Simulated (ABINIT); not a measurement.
Two runs on CdS (Hawleyite).

```cif
data_structure
_symmetry_space_group_name_H-M 'P 1'
_symmetry_Int_Tables_number 1
_cell_length_a 4.1835
_cell_length_b 4.1835
_cell_length_c 4.1835
_cell_angle_alpha 60.000
_cell_angle_beta 60.000
_cell_angle_gamma 60.000
_cell_volume 51.77
loop_
_atom_site_label
_atom_site_type_symbol
_atom_site_fract_x
_atom_site_fract_y
_atom_site_fract_z
_atom_site_occupancy
Cd1 Cd 0.00000 0.00000 0.00000 1
S2 S 0.25000 0.25000 0.25000 1
```

 The runs that relaxed it are not among those shown.

The first (ABINIT, G0W0 on PBE, norm-conserving files, 4×4×4 mesh, 148 bands, screening to 163.3 eV, Godby-Needs plasmon pole) moved the gap on the mesh from 1.05 eV to 1.98 eV.

What gap does the second give (ABINIT, evGW on PBE, norm-conserving files, 4×4×4 mesh, 148 bands, screening to 163.3 eV, Godby-Needs plasmon pole, carried to self-consistency)?

2.44 eV, that is +0.46 eV from the first. Updating W too weakens the screening and widens the gap further.

The 4×4×4 mesh is coarse for this cell, which bears on the long-range parts of exchange and screening.

In the updated screening the q = 0 part is built from Kohn-Sham bands under a rigid shift, the other q from the quasiparticle levels.

Wall times in the study that this comes from, which may hold more runs than are used here (ABINIT, PBE, CdS, 2 atoms, cutoff 47 Ha), all on 4 MPI ranks of Arm Neoverse V1, shared host:

| run | k-mesh | bands | screening cutoff | frequencies | runs | wall time |
| --- | --- | --- | --- | --- | --- | --- |
| SCF | 6×6×6 | – | – | – | 1 | 22 s |
| states at fixed density | 4×4×4 | 162 | – | – | 1 | 77 s |
| screening | 4×4×4 | 148 | 6 Ha | plasmon pole | 1 | 78 s |
| G0W0 self-energy | 4×4×4 | 148 | 6 Ha | plasmon pole | 1 | 11 s |
| screening, one cycle | 4×4×4 | 148 | 6 Ha | plasmon pole | 6 | 12 to 68 s each |
| evGW self-energy, one cycle | 4×4×4 | 148 | 6 Ha | plasmon pole | 3 | 6.6 min each |

Each time is that of one step. Some steps read the files of earlier runs, which need not all be listed here.

[Paths, hosts, dates, memory and timing lines, banners, echoed tables and standing remarks are left out of the program output.]

[Logs are printed without paths, hosts, clocks, repeated set-up lines and the standing remarks that a program may print on its own settings, such as how far it seeks lower states.]

[Runs of the session that timed out or met a known fault of the program may be left out.]

[Hosts, paths, dates, database ids (printed as entryN), source tags and the programs' standing remarks are cut or masked in the printed files.]

[G0W0 gaps are taken among the corrected bands and points alone; a level outside them can change the order at an edge.]

[Where the unnamed code stands beside ABINIT at settings called matched, ABINIT's density can come from a denser mesh and the files from another edition; pairs whose starting gaps differed by over 0.03 eV were left out, so agreement reads better than it is.]
